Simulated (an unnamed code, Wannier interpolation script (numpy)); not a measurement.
# Strain and the Hall conductivities of LiPd

How sensitive is the Hall response of LiPd to the lattice?

Calculated with the unnamed code; LDA, plane waves, spinors with spin–orbit coupling; Wannier interpolation.

## 1. The starting structure

The structure is cubic, space group Pm-3m (No. 221). The conventional cell has a = 2.977 Å, b = 2.977 Å, c = 2.977 Å, α = 90.00°, β = 90.00°, γ = 90.00°. Li has 8 Pd at 2.58 Å nearest. Nearest to Pd lie 8 Li at 2.58 Å. Farther neighbours are not listed.

The cell is taken from the Crystallography Open Database. 

## 2. The state with spin–orbit coupling, the unnamed code

Without spin–orbit coupling the spin Hall conductivity of a non-magnetic crystal vanishes, so the run uses two-component states. It also sets the energy scale for the windows of the Wannier step. A path through the zone is solved too, as a test for the model.

input.yaml reads:

```yaml
crystal:
  lattice:
    - [2.977, 0.0, 0.0]
    - [0.0, 2.977, 0.0]
    - [0.0, 0.0, 2.977]
  atoms:
    - { symbol: Li, position: [0.0, 0.0, 0.0] }
    - { symbol: Pd, position: [0.5, 0.5, 0.5] }
kpoints:
  mp_grid: { grid: [7, 7, 7] }
  band_path:
    path:
      - [0.0, 0.0, 0.0]
      - [0.0, 0.5, 0.0]
      - [0.5, 0.5, 0.0]
      - [0.0, 0.0, 0.0]
      - [0.5, 0.5, 0.5]
      - [0.0, 0.5, 0.0]
    npoints: 15
scf:
  occupations: { method: fermi_dirac, width: 0.05 }
  n_extra_bands: 17
  max_iter: 120
hamiltonian:
  xc: lda
magnetization:
  noncollinear: true
  spin_orbit: true
output:
  write_bands: true
  eigenvalues: true
checkpoint:
  write: ck
```

Launch:

```bash
$ dft run input.yaml --threads 4 --pin off --max-ram 9216MiB --backend cpu --events-out ev --progress --plain --runs-dir out
```

Numbers of over 12 decimals in the logs are rounded to 6 here.

What it wrote:

```text
scf.n_extra_bands = 17 over 21 filled bands (N_el = 21.0): the run solves 38 bands
Engine: dft, x86_64-unknown-linux-gnu
Pseudopotentials: kind: paw_fr
Pseudopotential: Li, paw_fr, valence charge 3, recommended cutoff 420 eV (normal), Li.paw#standard-fr
Pseudopotential: Pd, paw_fr, valence charge 18, recommended cutoff 420 eV (normal), Pd.paw#standard-fr
Functional definition: SPW92
[...]
k-point 0: bands = [... 17 lower, 10.6906, 10.6906, 10.6906, 10.9892, 10.9892, 20.1918, 20.1918, 20.4966, ... 13 higher]
  k-point 1: bands = [... 17 lower, 10.4769, 10.5836, 10.5836, 10.8927, 10.8927, 18.8673, 18.8673, 20.9028, ... 13 higher]
  k-point 2: bands = [... 17 lower, 10.0620, 10.1957, 10.1957, 10.8760, 10.8760, 16.2372, 16.2372, 22.5012, ... 13 higher]
  k-point 19: bands = [... 17 lower, 11.2948, 11.3263, 11.3263, 16.0100, 16.0100, 17.9123, 17.9123, 18.1707, ... 13 higher]
[key lines of the parts left out:]
SCF converged after 8 iterations
Magnetization: |M| = 0.0000 μB,  M = (+0.0000, +0.0000, +0.0000) μB
Free energy (F): -7048.936494 eV
Fermi energy:    11.603542 eV
```

It took 2.5 s on 4 threads of Intel Xeon 6975P-C (Granite Rapids), shared host; peak memory 0.42 GiB.

This step gave:

| Property | Result |
| --- | --- |
| Fermi energy | 11.60 eV |

The run, held to time reversal, converged; its Fermi energy lies at 11.60 eV on this program's zero.

## 3. Wannier functions

The dense sums are done on a tight-binding model made from this coarse mesh. The frozen window covers the Fermi energy, where the model has to be best; the outer window reaches high to give the trial orbitals states to project on.

Trial orbitals: Li 2s, Li 2p, Pd 5s, Pd 5p and Pd 4d (26 spinor functions). The windows are counted from the Fermi energy of the run before: outer to 44.6 eV above it, frozen to 3.0 eV.

input.yaml, the sections that differ from step 2:

```yaml
kpoints:
  mp_grid: { grid: [7, 7, 7] }
checkpoint:
  read: ck
output:
  wannier:
    kmesh: [5, 5, 5]
    projections:
      - { species: Li, l: s, shell: 2 }
      - { species: Li, l: p, shell: 2 }
      - { species: Pd, l: s, shell: 5 }
      - { species: Pd, l: p, shell: 5 }
      - { species: Pd, l: d, shell: 4 }
    seedname: w
    disentanglement: { window: [6.12, 56.16], frozen_window: [6.12, 14.6] }
# crystal, scf, hamiltonian, magnetization: as in step 2
```

What it wrote:

```text
Li: the file doesn't list 2p, so it is added from the neutral free atom; the dataset's partial waves leave at most 2.1e-5 of an orbital's norm unspanned inside its sphere
Pd: the file doesn't list 5s, so it is added from the neutral free atom; the dataset's partial waves leave at most 7.1e-5 of an orbital's norm unspanned inside its sphere
[...]
k-point 0: bands = [... 17 lower, 10.6906, 10.6906, 10.6906, 10.9892, 10.9892, 20.1918, 20.1918, 20.4966, ... 13 higher]
  k-point 1: bands = [... 17 lower, 10.4769, 10.5836, 10.5836, 10.8927, 10.8927, 18.8673, 18.8673, 20.9028, ... 13 higher]
  k-point 2: bands = [... 17 lower, 10.0620, 10.1956, 10.1956, 10.8760, 10.8760, 16.2372, 16.2372, 22.5012, ... 13 higher]
  k-point 19: bands = [... 17 lower, 11.2948, 11.3263, 11.3263, 16.0100, 16.0100, 17.9123, 17.9123, 18.1707, ... 13 higher]
[key lines of the parts left out:]
SCF converged after 2 iterations
Magnetization: |M| = 0.0000 μB,  M = (+0.0000, +0.0000, +0.0000) μB
Free energy (F): -7048.936494 eV
Fermi energy:    11.603538 eV
```

It took 5 s on 4 threads; peak memory 0.66 GiB.

The run warns that some states missed the solver's threshold; the test on the path below shows whether that reached the model.

The run wrote the overlaps, projections and energies for the next step.

## 4. Interpolation on dense meshes

The spin Berry curvature peaks sharply where spin–orbit coupling splits states near the Fermi energy, so the sum is repeated on finer meshes, and a temperature smooths the occupation step.

A script picks the subspace from the projections, lowers the spread by a short descent, and takes spin and orbital operators from the orthonormalised projections. Pairs of states closer than 0.02 eV are damped in the spin and orbital sums (the key broadening serves the optics alone). Meshes are rounded to multiples of the Wannier mesh, and the results are averaged over the point group, which imposes its zeros and equalities. The tops of the windows are set anew from the energies on the Wannier mesh. 

berry.in reads:

```
seed = w
model = projections
fermi_energy = 11.60354
temperature = 300
threads = 4
electrons = 11
meshes = 35 35 35  70 70 70  105 105 105
reduce_mesh = true
outer_window = 6.12 56.12
frozen_window = 6.12 14.60
subspace_iterations = 15
spread_steps = 150
start = atomic
broadening = 0.2
bands_file = bands.tsv
path = 0 0 0  0 0.5 0  0.5 0.5 0  0 0 0  0.5 0.5 0.5  0 0.5 0
check_window = 1.5
```

Launch:

```bash
$ python berry.py berry.in
```

What it wrote:

```text
Wannier interpolation of Berry-phase quantities

 bands 72, functions 26, k-points 125 (5 5 5), neighbours 6
 states in the outer window: 54 to 60; frozen: 10 to 14
 subspace: Omega_I = 18.0111 A^2 after 15 iterations; least singular value of the projections 2.76e-02; spread descent 45 steps; share on the trial orbitals 0.9826
 total spread 29.4439 A^2
   n      centre (A)                     spread (A^2)
   1    0.0000    0.0000    0.0000     1.2995
   2    0.0000    0.0000    0.0000     1.2995
   3    0.0000    0.0000    0.0000     1.0762
   4    0.0000    0.0000    0.0000     1.0762
   5    0.0000    0.0000    0.0000     1.0762
   6    0.0000    0.0000    0.0000     1.0762
[...]
sums are averaged over 96 operations of the point group (48 with time reversal)
 Fermi level of the model for 11 electrons at 300 K: 11.5335 eV (-70 meV from the typed one)

 bands on the path within 1.5 eV of the Fermi level: miss against the run's own, r.m.s. 30.3 meV, largest 106 meV (792 levels)
 model ready after 10 s

 anomalous Hall conductivity at the Fermi level (S/cm)
   mesh            T = 0: yz          zx          xy    |  T: yz          zx          xy       seconds   points summed
   35   35   35          0.0         0.0         0.0  |         0.0         0.0         0.0      14.6     42875
   70   70   70          0.0         0.0         0.0  |         0.0         0.0         0.0       5.1     15000
  105  105  105          0.0         0.0         0.0  |         0.0         0.0         0.0      11.2     35750
 mesh 35 35 35: spin Hall z:xy x:yz y:zx     129.2     129.2     129.2; orbital   -1286.7   -1286.7   -1286.7; Nernst   0.000   0.000   0.000
 mesh 70 70 70: spin Hall z:xy x:yz y:zx     128.7     128.7     128.7; orbital   -1287.2   -1287.2   -1287.2; Nernst   0.000   0.000   0.000
 mesh 105 105 105: spin Hall z:xy x:yz y:zx     128.8     128.8     128.8; orbital   -1287.2   -1287.2   -1287.2; Nernst   0.000   0.000   0.000
 largest part removed by the averaging on the shifted mesh 35 35 35 (noise of model and mesh): ahc 0, shc 0, ohc 2

 at the Fermi level, T = 300 K: states below 11.000, density of states 0.776 /eV a cell
[...]
plasma energies xx yy zz (eV):    7.007    7.007    7.007
[...]
spin Hall conductivity ((hbar/e) S/cm); rows current, columns field
   x         0.0        0.0        0.0
             0.0        0.0      128.8
             0.0     -128.8        0.0
   y         0.0        0.0     -128.8
             0.0        0.0        0.0
           128.8        0.0        0.0
   z         0.0      128.8        0.0
          -128.8        0.0        0.0
             0.0        0.0        0.0
 orbital (atom-centred) Hall conductivity ((hbar/e) S/cm); rows current, columns field
   x         0.0        0.0        0.0
             0.0        0.0    -1287.2
             0.0     1287.2        0.0
   y         0.0        0.0     1287.2
             0.0        0.0        0.0
         -1287.2        0.0        0.0
   z         0.0    -1287.2        0.0
          1287.2        0.0        0.0
             0.0        0.0        0.0
[...]
done after 41 s
```

The job ended after 42 s (4 threads; peak memory 0.37 GiB).

Counting electrons on the dense mesh moves the Fermi energy by -70 meV from the typed one; the mesh and smearing of the self-consistent run and the miss of the model all enter. All sums of the script use the moved value.

The model follows the run's bands within 1.5 eV of the Fermi energy to 30 meV r.m.s. and 106 meV at worst, inside the 50 and 400 meV that were set as limits.

On the meshes from coarse to fine the spin Hall component z:xy at 300 K reads 129, 129 and 129 (hbar/e) S/cm. The last step changes it by under 1 %, so at the Fermi energy the sum has settled for this model.

T = 300 K, mesh [105, 105, 105]. Table of spin Hall conductivity, z:xy = x:yz = y:zx by shift of the Fermi energy, zero at the neutral filling:

```tsv
shift of the Fermi energy (eV)	spin Hall conductivity, z:xy = x:yz = y:zx ((hbar/e) S/cm)
-1.50	675
-1.35	1090
-1.20	716
-1.05	366
-0.95	333
-0.80	330
-0.65	219
-0.50	140
-0.35	120
-0.20	114
-0.05	123
0.00	129
0.05	131
0.20	123
0.35	114
0.50	108
0.65	102
0.80	96
0.95	90.2
1.05	84.9
1.20	67.5
1.35	16.3
1.50	54.5
```

## 5. SCF on spinors, the unnamed code

The cell is changed (axial strain +0.080, counted from the unstrained cell), and the chain is run anew.

The cell differs from the one that the last finished run ended in (a 2.977 → 2.865 Å, b 2.977 → 2.865 Å, c 2.977 → 3.215 Å).

input.yaml, the sections that differ from step 3:

```yaml
crystal:
  lattice:
    - [2.86461959, 0.0, 0.0]
    - [0.0, 2.86461959, 0.0]
    - [0.0, 0.0, 3.21516]
  atoms:
    - { symbol: Li, position: [0.0, 0.0, 0.0] }
    - { symbol: Pd, position: [0.5, 0.5, 0.5] }
kpoints:
  mp_grid: { grid: [7, 7, 7] }
  band_path:
    path:
      - [0.0, 0.0, 0.0]
      - [0.0, 0.5, 0.0]
      - [0.5, 0.5, 0.0]
      - [0.0, 0.0, 0.0]
      - [0.0, 0.0, 0.5]
      - [0.0, 0.5, 0.5]
    npoints: 15
output:
  write_bands: true
  eigenvalues: true
checkpoint:
  write: ck
# scf, hamiltonian, magnetization: as in step 3
```

Launch:

```bash
$ dft run input.yaml --threads 4 --pin off --max-ram 9216MiB --backend cpu --events-out ev --progress --plain --runs-dir out
```

What it wrote:

```text
[...]
Crystal: 2 atoms, lattice volume = 26.384 Å³
Basis set: ecut = 420 eV, 511 PW (Γ)
Bands: 38, of which v1, the nominal top of the filled ones, is band 21 counted from 1 (20 counted from 0)
Symmetry: 16 space group operations + 16 with time reversal
[...]
k-points: 40 of 343
Projection manifold: j_resolved (fully-relativistic pseudo-atomic orbitals)
[...]
k-point 0: bands = [... 17 lower, 10.6347, 10.7637, 10.7637, 11.1331, 11.1331, 18.2039, 18.2039, 21.5319, ... 13 higher]
  k-point 1: bands = [... 17 lower, 10.5131, 10.6571, 10.6571, 11.1212, 11.1212, 17.0934, 17.0934, 22.0256, ... 13 higher]
  k-point 2: bands = [... 17 lower, 10.2633, 10.4118, 10.4118, 11.1192, 11.1192, 14.9164, 14.9164, 23.3937, ... 13 higher]
  k-point 39: bands = [... 17 lower, 11.1331, 11.5590, 11.5590, 16.0678, 16.0678, 17.9425, 17.9425, 18.2273, ... 13 higher]
[key lines of the parts left out:]
SCF converged after 8 iterations
Magnetization: |M| = 0.0000 μB,  M = (+0.0000, +0.0000, +0.0000) μB
Free energy (F): -7048.941249 eV
Fermi energy:    11.649600 eV
```

Elapsed: 1.9 s, on 4 threads; peak memory 0.46 GiB; 6.4 s of CPU time.

This step gave:

* Fermi energy: 11.65 eV

The run, held to time reversal, converged; its Fermi energy lies at 11.65 eV on this program's zero.

## 6. Wannier functions

The Wannier step is made anew for this run.

Trial orbitals: Li 2s, Li 2p, Pd 5s, Pd 5p and Pd 4d (26 spinor functions). The windows are counted from the Fermi energy of the run before: outer to 44.6 eV above it, frozen to 3.0 eV.

input.yaml, the sections that differ from step 5:

```yaml
kpoints:
  mp_grid: { grid: [7, 7, 7] }
checkpoint:
  read: ck
output:
  wannier:
    kmesh: [5, 5, 4]
    projections:
      - { species: Li, l: s, shell: 2 }
      - { species: Li, l: p, shell: 2 }
      - { species: Pd, l: s, shell: 5 }
      - { species: Pd, l: p, shell: 5 }
      - { species: Pd, l: d, shell: 4 }
    seedname: w
    disentanglement: { window: [6.11, 56.21], frozen_window: [6.11, 14.65] }
# crystal, scf, hamiltonian, magnetization: as in step 5
```

What it wrote:

```text
[...]
Crystal: 2 atoms, lattice volume = 26.384 Å³
Basis set: ecut = 420 eV, 511 PW (Γ)
Bands: 38, of which v1, the nominal top of the filled ones, is band 21 counted from 1 (20 counted from 0)
Symmetry: 16 space group operations + 16 with time reversal
[...]
k-points: 40 of 343
Projection manifold: j_resolved (fully-relativistic pseudo-atomic orbitals)
[...]
k-point 0: bands = [... 17 lower, 10.6346, 10.7636, 10.7636, 11.1330, 11.1330, 18.2039, 18.2039, 21.5319, ... 13 higher]
  k-point 1: bands = [... 17 lower, 10.5130, 10.6570, 10.6570, 11.1211, 11.1211, 17.0934, 17.0934, 22.0256, ... 13 higher]
  k-point 2: bands = [... 17 lower, 10.2633, 10.4118, 10.4118, 11.1191, 11.1191, 14.9164, 14.9164, 23.3937, ... 13 higher]
  k-point 39: bands = [... 17 lower, 11.1330, 11.5590, 11.5590, 16.0677, 16.0677, 17.9424, 17.9424, 18.2273, ... 13 higher]
[key lines of the parts left out:]
SCF converged after 2 iterations
Magnetization: |M| = 0.0000 μB,  M = (+0.0000, +0.0000, +0.0000) μB
Free energy (F): -7048.941249 eV
Fermi energy:    11.649593 eV
```

Wall time 5.7 s (4 threads); peak memory 0.6 GiB; 16 s of CPU time.

The run wrote the overlaps, projections and energies for the next step.

## 7. Interpolation on dense meshes

The script again builds its own model from the overlaps and sums it.

berry.in reads:

```
seed = w
model = projections
fermi_energy = 11.64960
temperature = 300
threads = 4
electrons = 11
meshes = 30 30 24  60 60 48  90 90 72
reduce_mesh = true
outer_window = 6.11 56.06
frozen_window = 6.11 14.65
subspace_iterations = 15
spread_steps = 150
start = atomic
broadening = 0.2
bands_file = bands.tsv
path = 0 0 0  0 0.5 0  0.5 0.5 0  0 0 0  0 0 0.5  0 0.5 0.5
check_window = 1.5
```

Launch:

```bash
$ python berry.py berry.in
```

What it wrote:

```text
Wannier interpolation of Berry-phase quantities

 bands 70, functions 26, k-points 100 (5 5 4), neighbours 6
 states in the outer window: 52 to 58; frozen: 10 to 14
 subspace: Omega_I = 17.8564 A^2 after 15 iterations; least singular value of the projections 1.89e-02; spread descent 47 steps; share on the trial orbitals 0.9803
 total spread 29.1729 A^2
   n      centre (A)                     spread (A^2)
   1    0.0000    0.0000    0.0000     1.2932
   2    0.0000    0.0000    0.0000     1.2932
   3    0.0000    0.0000    0.0000     1.0337
   4    0.0000    0.0000    0.0000     1.0337
   5    0.0000    0.0000    0.0000     1.0537
   6    0.0000    0.0000    0.0000     1.0537
[...]
sums are averaged over 32 operations of the point group (16 with time reversal)
 Fermi level of the model for 11 electrons at 300 K: 11.5976 eV (-52 meV from the typed one)

 bands on the path within 1.5 eV of the Fermi level: miss against the run's own, r.m.s. 45.2 meV, largest 246 meV (824 levels)
 model ready after 7 s

 anomalous Hall conductivity at the Fermi level (S/cm)
   mesh            T = 0: yz          zx          xy    |  T: yz          zx          xy       seconds   points summed
   30   30   24          0.0         0.0         0.0  |         0.0         0.0         0.0       6.4     21600
   60   60   48          0.0         0.0         0.0  |         0.0         0.0         0.0       5.7     19600
   90   90   72          0.0         0.0         0.0  |         0.0         0.0         0.0      16.6     55000
 mesh 30 30 24: spin Hall z:xy x:yz y:zx     127.9     146.7     148.6; orbital   -1217.0    -924.6   -1230.8; Nernst   0.000   0.000   0.000
 mesh 60 60 48: spin Hall z:xy x:yz y:zx     128.0     145.9     147.8; orbital   -1219.2    -941.9   -1232.1; Nernst   0.000   0.000   0.000
 mesh 90 90 72: spin Hall z:xy x:yz y:zx     127.9     145.8     147.7; orbital   -1218.1    -942.6   -1231.5; Nernst   0.000   0.000   0.000
 largest part removed by the averaging on the shifted mesh 30 30 24 (noise of model and mesh): ahc 0, shc 0, ohc 2

 at the Fermi level, T = 300 K: states below 11.000, density of states 0.582 /eV a cell
[...]
plasma energies xx yy zz (eV):    7.629    7.629    6.703
[...]
spin Hall conductivity ((hbar/e) S/cm); rows current, columns field
   x         0.0        0.0        0.0
             0.0        0.0      145.8
             0.0     -147.7        0.0
   y         0.0        0.0     -145.8
             0.0        0.0        0.0
           147.7        0.0        0.0
   z         0.0      127.9        0.0
          -127.9        0.0        0.0
             0.0        0.0        0.0
 orbital (atom-centred) Hall conductivity ((hbar/e) S/cm); rows current, columns field
   x         0.0        0.0        0.0
             0.0        0.0     -942.6
             0.0     1231.5        0.0
   y         0.0        0.0      942.6
             0.0        0.0        0.0
         -1231.5        0.0        0.0
   z         0.0    -1218.1        0.0
          1218.1        0.0        0.0
             0.0        0.0        0.0
[...]
done after 36 s
```

The job ended after 36 s (4 threads; peak memory 0.29 GiB; 2.2 min of CPU time).

Counting electrons on the dense mesh moves the Fermi energy by -52 meV from the typed one; the mesh and smearing of the self-consistent run and the miss of the model all enter. All sums of the script use the moved value.

The model follows the run's bands within 1.5 eV of the Fermi energy to 45 meV r.m.s. and 246 meV at worst, inside the 50 and 400 meV that were set as limits.

On the meshes from coarse to fine the spin Hall component z:xy at 300 K reads 128, 128 and 128 (hbar/e) S/cm. The last step changes it by under 1 %, so at the Fermi energy the sum has settled for this model.

## 8. Self-consistent run, the unnamed code

The cell is changed (volume strain -0.060, counted from the unstrained cell), and the chain is run anew.

The cell differs from the one that the last finished run ended in (a 2.865 → 2.916 Å, b 2.865 → 2.916 Å, c 3.215 → 2.916 Å).

input.yaml, the sections that differ from step 6:

```yaml
crystal:
  lattice:
    - [2.91622785, 0.0, 0.0]
    - [0.0, 2.91622785, 0.0]
    - [0.0, 0.0, 2.91622785]
  atoms:
    - { symbol: Li, position: [0.0, 0.0, 0.0] }
    - { symbol: Pd, position: [0.5, 0.5, 0.5] }
kpoints:
  mp_grid: { grid: [7, 7, 7] }
  band_path:
    path:
      - [0.0, 0.0, 0.0]
      - [0.0, 0.5, 0.0]
      - [0.5, 0.5, 0.0]
      - [0.0, 0.0, 0.0]
      - [0.5, 0.5, 0.5]
      - [0.0, 0.5, 0.0]
    npoints: 15
output:
  write_bands: true
  eigenvalues: true
checkpoint:
  write: ck
# scf, hamiltonian, magnetization: as in step 6
```

Launch:

```bash
$ dft run input.yaml --threads 4 --pin off --max-ram 9216MiB --backend cpu --events-out ev --progress --plain --runs-dir out
```

What it wrote:

```text
[...]
Crystal: 2 atoms, lattice volume = 24.801 Å³
Basis set: ecut = 420 eV, 461 PW (Γ)
Bands: 38, of which v1, the nominal top of the filled ones, is band 21 counted from 1 (20 counted from 0)
Symmetry: 48 space group operations + 48 with time reversal
[...]
k-points: 20 of 343
Projection manifold: j_resolved (fully-relativistic pseudo-atomic orbitals)
[...]
k-point 0: bands = [... 17 lower, 11.7050, 11.7050, 11.7050, 12.0086, 12.0086, 21.4693, 21.4693, 21.7871, ... 13 higher]
  k-point 1: bands = [... 17 lower, 11.4654, 11.5801, 11.5801, 11.9058, 11.9058, 20.1519, 20.1519, 22.2253, ... 13 higher]
  k-point 2: bands = [... 17 lower, 10.9999, 11.1397, 11.1397, 11.8964, 11.8964, 17.4918, 17.4918, 23.9169, ... 13 higher]
  k-point 19: bands = [... 17 lower, 12.3587, 12.3927, 12.3927, 17.2359, 17.2359, 19.2107, 19.2107, 19.4862, ... 13 higher]
[key lines of the parts left out:]
SCF converged after 8 iterations
Magnetization: |M| = 0.0000 μB,  M = (+0.0000, +0.0000, +0.0000) μB
Free energy (F): -7048.979013 eV
Fermi energy:    12.640643 eV
```

It took 2 s on 4 threads; peak memory 0.37 GiB; 6.3 s of CPU time.

Read from the output:

| Item | Value |
| --- | --- |
| Fermi energy | 12.64 eV |

The run, held to time reversal, converged; its Fermi energy lies at 12.64 eV on this program's zero.

(Part 1 of 2 ends here.)

[Logs and program files are shortened in this print: banners, set-up blocks, solver, clock and traceback lines can be left out without a mark of their own.]

[Logs are printed without paths, hosts, clocks, repeated set-up lines and the standing remarks that a program may print on its own settings, such as how far it seeks lower states.]

[Hosts, paths, dates, database ids (printed as entryN), source tags and the programs' standing remarks are cut or masked in the printed files.]

[Where a cell is said to come from a database of computed structures, the database is the Materials Project.]

[Lattice constants of own cells that a recipe calls measured were typed without a cited source.]
